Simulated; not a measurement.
An input for the program (RbBrF4 (layers cut from the bulk crystal)):

```yaml
crystal:
  lattice:
    - [6.351, 0.0, 0.0]
    - [0.0, 6.351, 0.0]
    - [0.0, 0.0, 32.5]
  atoms:
    - { symbol: F, position: [0.9672005, 0.2347995, 0.4589224061] }
    - { symbol: F, position: [0.7652005, 0.7347995, 0.4589224061] }
    - { symbol: F, position: [0.2652005, 0.5327995, 0.4589224061] }
    - { symbol: F, position: [0.4672005, 0.0327995, 0.4589224061] }
    - { symbol: Rb, position: [0.1162005, 0.8837995, 0.5] }
    - { symbol: Rb, position: [0.6162005, 0.3837995, 0.5] }
    - { symbol: Br, position: [0.1162005, 0.3837995, 0.5] }
    - { symbol: Br, position: [0.6162005, 0.8837995, 0.5] }
    - { symbol: F, position: [0.2652005, 0.5327995, 0.5410775939] }
    - { symbol: F, position: [0.4672005, 0.0327995, 0.5410775939] }
    - { symbol: F, position: [0.7652005, 0.7347995, 0.5410775939] }
    - { symbol: F, position: [0.9672005, 0.2347995, 0.5410775939] }
  periodic: [true, true, false]
kpoints:
  mp_grid: { grid: [4, 4, 1] }
hamiltonian:
  xc: pbe
  dispersion: d3bj
scf:
  occupations: { method: fermi_dirac, width: 0.02 }
relax:
  f_tol: 0.01
  max_steps: 100
  cell: {}
```

```sh
dft run input.yaml --threads 4 --pin off --max-ram 17510MiB --backend cpu --events-out ev --progress --plain --runs-dir out
```

Q: How long will it take on 4 threads of Arm Neoverse V1, shared host, and how much memory?

It took 1.8 min; on shared hardware allow 54 s to 3.6 min. Peak host memory was 2.4 GiB. The sizes that set the cost: 32449 plane waves a state, 6 irreducible k points and 82 SCF cycles.

[Paths, hosts, dates, memory and timing lines, banners, echoed tables and standing remarks are left out of the program output.]

[Logs are printed without paths, hosts, clocks, repeated set-up lines and the standing remarks that a program may print on its own settings, such as how far it seeks lower states.]

[Runs of the session that timed out or met a known fault of the program may be left out.]

[Cells called generated may have been cut or substituted from an entry of the Crystallography Open Database or the Materials Project.]

[Hosts, paths, dates, database ids (printed as entryN), source tags and the programs' standing remarks are cut or masked in the printed files.]
